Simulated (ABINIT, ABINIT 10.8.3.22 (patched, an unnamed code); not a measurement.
**CsH (Fm-3m): bands and cutoff in G0W0 with ABINIT**

What does each rung of G0W0 on CsH (Fm-3m) cost, and what does it buy?

Calculated with ABINIT 10.8.3.22 (patched build); LDA and many-body steps on it, plane waves.

The database entry behind the starting cell differs from later determinations by our own check (0.1 to 0.3 % short, probably kX units), so it need not match the best structure at ambient conditions.

## (1) Set-up

The structure is cubic, space group Fm-3m (No. 225). The conventional cell has a = 6.376 Å, b = 6.376 Å, c = 6.376 Å, α = 90.00°, β = 90.00°, γ = 90.00°. Nearest to Cs lie 6 H at 3.19 Å. H has 6 Cs at 3.19 Å nearest. Farther neighbours are not listed.

The cell and positions come from the Crystallography Open Database and are kept as given unless a step says otherwise. Spin-orbit coupling is left out unless a step names it.

## (2) Empty states on the mesh, 4×4×4 mesh, 120 bands

This step: ABINIT 10.8.3.22 (patched build); DFT, LDA, plane waves, norm-conserving pseudopotentials.

The sums over transitions need many empty states on a uniform mesh; this step solves for them.

Input file run.abi:

```
acell 3*1.0 Angstrom
rprim 
  -0.000000000000 3.188000000000 3.188000000000
  3.188000000000 -0.000000000000 3.188000000000
  3.188000000000 3.188000000000 -0.000000000000
ntypat 2
znucl 55 1
natom 2
typat 1 2
xred 
  0.000000000000 0.000000000000 0.000000000000
  0.500000000000 0.500000000000 0.500000000000
pp_dirpath "pseudos"
pseudos "Cs.upf, H.upf"
ecut 31
ngkpt 4 4 4
nshiftk 1
shiftk 0 0 0
kptopt 1
chksymbreak 0
iscf -2
irdden 1
istwfk *1
nband 120
nbdbuf 10
tolwfr 1e-09
nstep 60
prtvol 0
indata_prefix "in"
outdata_prefix "out"
tmpdata_prefix "tmp"
```

On the command line:

```bash
$ abinit run.abi > log
```

Numbers of over 12 decimals in the logs are rounded to 6 here.

The program printed:

```text
.Version 10.8.3.22 of ABINIT. v10.8.2 released Aug 2026.

 Symmetries : space group Fm -3 m (#225); Bravais cF (face-center cubic)
[... echo of the input left out ...]
== DATASET  1 ==================================================================
-   mpi_nproc: 1, omp_nthreads: -1 (-1 if OMP is not activated)

--- !DatasetInfo
iteration_state: {dtset: 1, }
dimensions: {natom: 2, nkpt: 8, mband: 120, nsppol: 1, nspinor: 1, nspden: 1, mpw: 3647, }
cutoff_energies: {ecut:  31.0, pawecutdg:  -1.0, }
[...]
2.56034    2.56034    2.56034    2.56442    2.56442    2.56442    2.58321    2.58321
   2.58321    2.60111    2.63027    2.63027    2.63515    2.63515    2.63515    2.68165
 prteigrs : prtvol=0 or 1, do not print more k-points.

== END DATASET(S) ==============================================================
================================================================================

 -outvars: echo values of variables after computation  --------
            nband         120
             nkpt           8
          spgroup         225
 [... the other variables as echoed above ...]

 Calculation completed.
```

The job ended after 1.7 min (1 MPI rank of Arm Neoverse V1, shared host; peak memory 0.12 GiB).

Numbers from this step:

* gap: 1.956 eV
* k of the valence top: 0.5, 0, 0
* k of the conduction bottom: 0.5, 0, 0
* least direct gap: 1.956 eV
* k points computed: 8
* lowest point of the top converged band, above the valence top: 68.0336 eV

On this mesh the gap is 1.956 eV.

The density comes from a self-consistent run that is not shown.

## (3) Screening, 4×4×4 mesh, 18 bands, screening to 62.6 eV

The RPA dielectric matrix is built and inverted for each q.

This step: RPA screening on LDA, plane waves, norm-conserving pseudopotentials.

Edit run.abi of step 2 so:

```diff
@@ -20,10 +20,11 @@
 chksymbreak 0
-iscf -2
-irdden 1
 istwfk *1
-nband 120
-nbdbuf 10
-tolwfr 1e-09
-nstep 60
-prtvol 0
+occopt 1
+irdwfk 1
+optdriver 3
+nband 18
+ecuteps 2.3
+inclvkb 2
+awtr 1
+symchi 1
 indata_prefix "in"
```

On the command line:

```bash
$ abinit run.abi > log
```

The program printed:

```text
.Version 10.8.3.22 of ABINIT. v10.8.2 released Aug 2026.

 Symmetries : space group Fm -3 m (#225); Bravais cF (face-center cubic)
[... echo of the input left out ...]
== DATASET  1 ==================================================================
-   mpi_nproc: 1, omp_nthreads: -1 (-1 if OMP is not activated)

--- !DatasetInfo
iteration_state: {dtset: 1, }
dimensions: {natom: 2, nkpt: 8, mband: 18, nsppol: 1, nspinor: 1, nspden: 1, mpw: 3647, }
cutoff_energies: {ecut:  31.0, pawecutdg:  -1.0, }
electrons: {nelect:   1.00000000E+01, charge:   0.00000000E+00, occopt:   1.00000000E+00, tsmear:   1.00000000E-02, }

 SCREENING: Calculation of the susceptibility and dielectric matrices

 Based on a program developped by R.W. Godby, V. Olevano, G. Onida, and L. Reining.
 Incorporated in ABINIT by V. Olevano, G.-M. Rignanese, and M. Torrent.
.Using double precision arithmetic ; gwpc =  8

[... cell and pseudopotentials left out ...]
--------------------------------------------------------------------------------

 ==== K-mesh for the wavefunctions ====
 Number of points in the irreducible wedge :     8
[... list of points left out ...]
 Together with 48 symmetry operations and time-reversal symmetry
 yields    64 points in the full Brillouin Zone.

 ==== Q-mesh for the screening function ====
 Number of points in the irreducible wedge :     8
[... list of points left out ...]
 Together with 48 symmetry operations and time-reversal symmetry
 yields    64 points in the full Brillouin Zone.

 setmesh: FFT mesh size selected  =    27x   27x   27
          total number of points  =        19683

 vcoul_init : cutoff-mode = AUXILIARY_FUNCTION
 q-points for optical limit:   1
     1)      0.000010    0.000020    0.000030

- screening: taking advantage of time-reversal symmetry
- Maximum band index for partially occupied states nbvw = 5
- Remaining bands to be divided among processors   nbcw = 13
- Number of bands treated by each node ~13

 Number of electrons calculated from density =   10.0000; Expected =   10.0000
 average of density, n =  0.022867
 r_s =    2.1856
 omega_plasma =   14.5870 [eV]

 calculating chi0 at frequencies [eV] :
  1    0.000000E+00    0.000000E+00
  2    0.000000E+00    1.458696E+01

--------------------------------------------------------------------------------
  q-point number  1        q = ( 0.000000, 0.000000, 0.000000) [r.l.u.]
--------------------------------------------------------------------------------
[... chi0 elements left out ...]
 For q-point:  0.000010 0.000020 0.000030
  dielectric constant =   3.2216
  dielectric constant without local fields =   3.7222

  Average fulfillment of the sum rule on Im[epsilon] for q-point    1 :     35.96  [%]
[... wings left out ...]
  q-point number  2        q = ( 0.250000, 0.000000, 0.000000) [r.l.u.]
--------------------------------------------------------------------------------
[... chi0 elements left out ...]
  Average fulfillment of the sum rule on Im[epsilon] for q-point    2 :     75.86  [%]

 [... 6 further q-points ...]
```

Elapsed: 5.5 s, on 1 MPI rank; peak memory 0.15 GiB.

This step gave:

| Quantity | Value |
| --- | --- |
| ε∞ with local fields, on this mesh, along the program's q direction | 3.222 |
| the same without local fields | 3.722 |
| plasma frequency | 14.59 eV |
| plane waves in the screening matrix | 65 |

Local fields lower ε∞ by 13 %.

## (4) 18 bands, 62.6 eV

The self-energy is evaluated for the states that the input lists, and the levels follow from it, in one-shot runs by the linearised quasiparticle equation.

This step: G0W0 on LDA, plane waves, norm-conserving pseudopotentials.

Edit run.abi of step 3 so:

```diff
@@ -23,8 +23,17 @@
 irdwfk 1
-optdriver 3
+optdriver 4
 nband 18
+gwcalctyp 0
+ecutsigx 31
+symsigma 1
+nkptgw 2
+kptgw 
+  0.5000000000 0.0000000000 0.0000000000
+  0.0000000000 0.0000000000 0.0000000000
+bdgw 
+  3 8
+  2 8
 ecuteps 2.3
-inclvkb 2
-awtr 1
-symchi 1
+irdscr 1
+ppmodel 1
 indata_prefix "in"
```

On the command line:

```bash
$ abinit run.abi > log
```

The program printed:

```text
.Version 10.8.3.22 of ABINIT. v10.8.2 released Aug 2026.

 Symmetries : space group Fm -3 m (#225); Bravais cF (face-center cubic)
[... echo of the input left out ...]
== DATASET  1 ==================================================================
-   mpi_nproc: 1, omp_nthreads: -1 (-1 if OMP is not activated)

--- !DatasetInfo
iteration_state: {dtset: 1, }
dimensions: {natom: 2, nkpt: 8, mband: 18, nsppol: 1, nspinor: 1, nspden: 1, mpw: 3647, }
cutoff_energies: {ecut:  31.0, pawecutdg:  -1.0, }
electrons: {nelect:   1.00000000E+01, charge:   0.00000000E+00, occopt:   1.00000000E+00, tsmear:   1.00000000E-02, }

 SIGMA: Calculation of the GW corrections

 Based on a program developped by R.W. Godby, V. Olevano, G. Onida, and L. Reining.
 Incorporated in ABINIT by V. Olevano, G.-M. Rignanese, and M. Torrent.
.Using double precision arithmetic ; gwpc =  8

[... cell and pseudopotentials left out ...]
--------------------------------------------------------------------------------

 ==== K-mesh for the wavefunctions ====
 Number of points in the irreducible wedge :     8
[... list of points left out ...]
 Together with 48 symmetry operations and time-reversal symmetry
 yields    64 points in the full Brillouin Zone.

 ==== Q-mesh for screening function ====
 Number of points in the irreducible wedge :     8
[... list of points left out ...]
 Together with 48 symmetry operations and time-reversal symmetry
 yields    64 points in the full Brillouin Zone.

 vcoul_init : cutoff-mode = AUXILIARY_FUNCTION
 q-points for optical limit:   1
     1)      0.000010    0.000020    0.000030
 setmesh: FFT mesh size selected  =    45x   45x   45
          total number of points  =        91125

 Number of electrons calculated from density =   10.0000; Expected =   10.0000
 average of density, n =  0.022867
 r_s =    2.1856
 omega_plasma =   14.5870 [eV]

 === KS Band Gaps ===
  >>>> For spin  1
   Minimum direct gap =   1.9563 [eV], located at k-point      :   0.5000  0.0000  0.0000
   Fundamental gap    =   1.9563 [eV], Top of valence bands at :   0.5000  0.0000  0.0000
                                       Bottom of conduction at :   0.5000  0.0000  0.0000
 SIGMA fundamental parameters:
 PLASMON POLE MODEL  1
 number of plane-waves for SigmaX                 3647
 number of plane-waves for SigmaC and W             65
 number of plane-waves for wavefunctions          3647
 number of bands                                    18
 number of independent spin polarizations            1
 number of spinorial components                      1
 number of k-points in IBZ                           8
 number of q-points in IBZ                           8
 number of symmetry operations                      48
 number of k-points in BZ                           64
 number of q-points in BZ                           64
 number of frequencies for dSigma/dE                 9
 frequency step for dSigma/dE [eV]                0.25
 number of omega for Sigma on real axis              0
 max omega for Sigma on real axis  [eV]           0.00
 zcut for avoiding poles [eV]                     0.10

 EPSILON^-1 parameters (SCR file):
 dimension of the eps^-1 matrix on file             65
 dimension of the eps^-1 matrix used                65
 number of plane-waves for wavefunctions          3647
 number of bands                                    18
 number of q-points in IBZ                           8
 number of frequencies                               2
 number of real frequencies                          1
 number of imag frequencies                          1

 matrix elements of self-energy operator (all in [eV])

 Perturbative Calculation

--- !SelfEnergy_ee
iteration_state: {dtset: 1, }
kpoint     : [   0.500,    0.000,    0.000, ]
spin       : 1
KS_gap     :    1.956
QP_gap     :    3.888
Delta_QP_KS:    1.932
data: !SigmaeeData |
     Band     E0 <VxcDFT>   SigX SigC(E0)      Z dSigC/dE  Sig(E)    E-E0       E
        3  -6.239 -12.949 -17.428   2.840   0.792  -0.262 -14.247  -1.299  -7.538
        4  -6.239 -12.949 -17.428   2.840   0.792  -0.262 -14.247  -1.299  -7.538
        5   1.748 -10.145 -13.340   2.429   0.785  -0.275 -10.746  -0.601   1.146
        6   3.704  -6.808  -2.820  -2.406   0.841  -0.189  -5.477   1.330   5.034
        7   6.327  -8.086  -3.583  -2.424   0.836  -0.197  -6.349   1.737   8.065
        8   6.327  -8.086  -3.583  -2.424   0.836  -0.197  -6.349   1.737   8.065

--- !SelfEnergy_ee
iteration_state: {dtset: 1, }
kpoint     : [   0.000,    0.000,    0.000, ]
spin       : 1
KS_gap     :    6.878
QP_gap     :    9.441
Delta_QP_KS:    2.563
data: !SigmaeeData |
     Band     E0 <VxcDFT>   SigX SigC(E0)      Z dSigC/dE  Sig(E)    E-E0       E
[...]
6   6.764  -8.085  -3.323  -2.616   0.830  -0.205  -6.304   1.781   8.546
        7   6.764  -8.085  -3.323  -2.616   0.830  -0.205  -6.304   1.781   8.546
        8   6.764  -8.085  -3.323  -2.616   0.830  -0.205  -6.304   1.781   8.546

== END DATASET(S) ==============================================================
================================================================================

 -outvars: echo values of variables after computation  --------
           etotal      0.0000000000E+00
            nband          18
             nkpt           8
          spgroup         225
 [... the other variables as echoed above ...]

 Calculation completed.
```

Run time: 4 s. Hardware: 1 MPI rank; peak memory 0.2 GiB.

This step gave:

| Property | Result |
| --- | --- |
| G0W0 gap on the points computed | 3.888 eV |
| starting gap on the mesh | 1.956 eV |
| k of the valence top | 0.5, 0, 0 |
| k of the conduction bottom | 0.5, 0, 0 |
| Z at the valence top | 0.785 |
| Z at the conduction bottom | 0.841 |
| least direct G0W0 gap on the computed points | 3.888 eV |

The gap on the mesh goes from 1.96 eV to 3.89 eV, a correction of +1.93 eV.

## (5) Screening, 4×4×4 mesh, 47 bands, screening to 114.3 eV

This step: RPA screening on LDA, plane waves, norm-conserving pseudopotentials.

Edit run.abi of step 4 so:

```diff
@@ -23,17 +23,8 @@
 irdwfk 1
-optdriver 4
-nband 18
-gwcalctyp 0
-ecutsigx 31
-symsigma 1
-nkptgw 2
-kptgw 
-  0.5000000000 0.0000000000 0.0000000000
-  0.0000000000 0.0000000000 0.0000000000
-bdgw 
-  3 8
-  2 8
-ecuteps 2.3
-irdscr 1
-ppmodel 1
+optdriver 3
+nband 47
+ecuteps 4.2
+inclvkb 2
+awtr 1
+symchi 1
 indata_prefix "in"
```

On the command line:

```bash
$ abinit run.abi > log
```

The program printed:

```text
.Version 10.8.3.22 of ABINIT. v10.8.2 released Aug 2026.

 Symmetries : space group Fm -3 m (#225); Bravais cF (face-center cubic)
[... echo of the input left out ...]
== DATASET  1 ==================================================================
-   mpi_nproc: 1, omp_nthreads: -1 (-1 if OMP is not activated)

--- !DatasetInfo
iteration_state: {dtset: 1, }
dimensions: {natom: 2, nkpt: 8, mband: 47, nsppol: 1, nspinor: 1, nspden: 1, mpw: 3647, }
cutoff_energies: {ecut:  31.0, pawecutdg:  -1.0, }
electrons: {nelect:   1.00000000E+01, charge:   0.00000000E+00, occopt:   1.00000000E+00, tsmear:   1.00000000E-02, }

 SCREENING: Calculation of the susceptibility and dielectric matrices

 Based on a program developped by R.W. Godby, V. Olevano, G. Onida, and L. Reining.
 Incorporated in ABINIT by V. Olevano, G.-M. Rignanese, and M. Torrent.
.Using double precision arithmetic ; gwpc =  8

[... cell and pseudopotentials left out ...]
--------------------------------------------------------------------------------

 ==== K-mesh for the wavefunctions ====
 Number of points in the irreducible wedge :     8
[... list of points left out ...]
 Together with 48 symmetry operations and time-reversal symmetry
 yields    64 points in the full Brillouin Zone.

 ==== Q-mesh for the screening function ====
 Number of points in the irreducible wedge :     8
[... list of points left out ...]
 Together with 48 symmetry operations and time-reversal symmetry
 yields    64 points in the full Brillouin Zone.

 setmesh: FFT mesh size selected  =    30x   30x   30
          total number of points  =        27000

 vcoul_init : cutoff-mode = AUXILIARY_FUNCTION
 q-points for optical limit:   1
     1)      0.000010    0.000020    0.000030

- screening: taking advantage of time-reversal symmetry
- Maximum band index for partially occupied states nbvw = 5
- Remaining bands to be divided among processors   nbcw = 42
- Number of bands treated by each node ~42

 Number of electrons calculated from density =   10.0000; Expected =   10.0000
 average of density, n =  0.022867
 r_s =    2.1856
 omega_plasma =   14.5870 [eV]

 calculating chi0 at frequencies [eV] :
  1    0.000000E+00    0.000000E+00
  2    0.000000E+00    1.458696E+01

--------------------------------------------------------------------------------
  q-point number  1        q = ( 0.000000, 0.000000, 0.000000) [r.l.u.]
--------------------------------------------------------------------------------
[... chi0 elements left out ...]
 For q-point:  0.000010 0.000020 0.000030
  dielectric constant =   3.2420
  dielectric constant without local fields =   3.7581

  Average fulfillment of the sum rule on Im[epsilon] for q-point    1 :     70.43  [%]
[... wings left out ...]
  q-point number  2        q = ( 0.250000, 0.000000, 0.000000) [r.l.u.]
--------------------------------------------------------------------------------
[... chi0 elements left out ...]
  Average fulfillment of the sum rule on Im[epsilon] for q-point    2 :     93.65  [%]

 [... 6 further q-points ...]
```

The job ended after 19 s (1 MPI rank; peak memory 0.26 GiB).

This step gave:

| Quantity | Value |
| --- | --- |
| ε∞ with local fields, on this mesh, along the program's q direction | 3.242 |
| the same without local fields | 3.758 |
| plasma frequency | 14.59 eV |
| plane waves in the screening matrix | 169 |

(Continued in part 2 of 2.)

[Paths, hosts, dates, memory and timing lines, banners, echoed tables and standing remarks are left out of the program output.]

[Logs are printed without paths, hosts, clocks, repeated set-up lines and the standing remarks that a program may print on its own settings, such as how far it seeks lower states.]

[Runs of the session that timed out or met a known fault of the program may be left out.]

[Hosts, paths, dates, database ids (printed as entryN), source tags and the programs' standing remarks are cut or masked in the printed files.]

[G0W0 gaps are taken among the corrected bands and points alone; a level outside them can change the order at an edge.]

[Where the unnamed code stands beside ABINIT at settings called matched, ABINIT's density can come from a denser mesh and the files from another edition; pairs whose starting gaps differed by over 0.03 eV were left out, so agreement reads better than it is.]
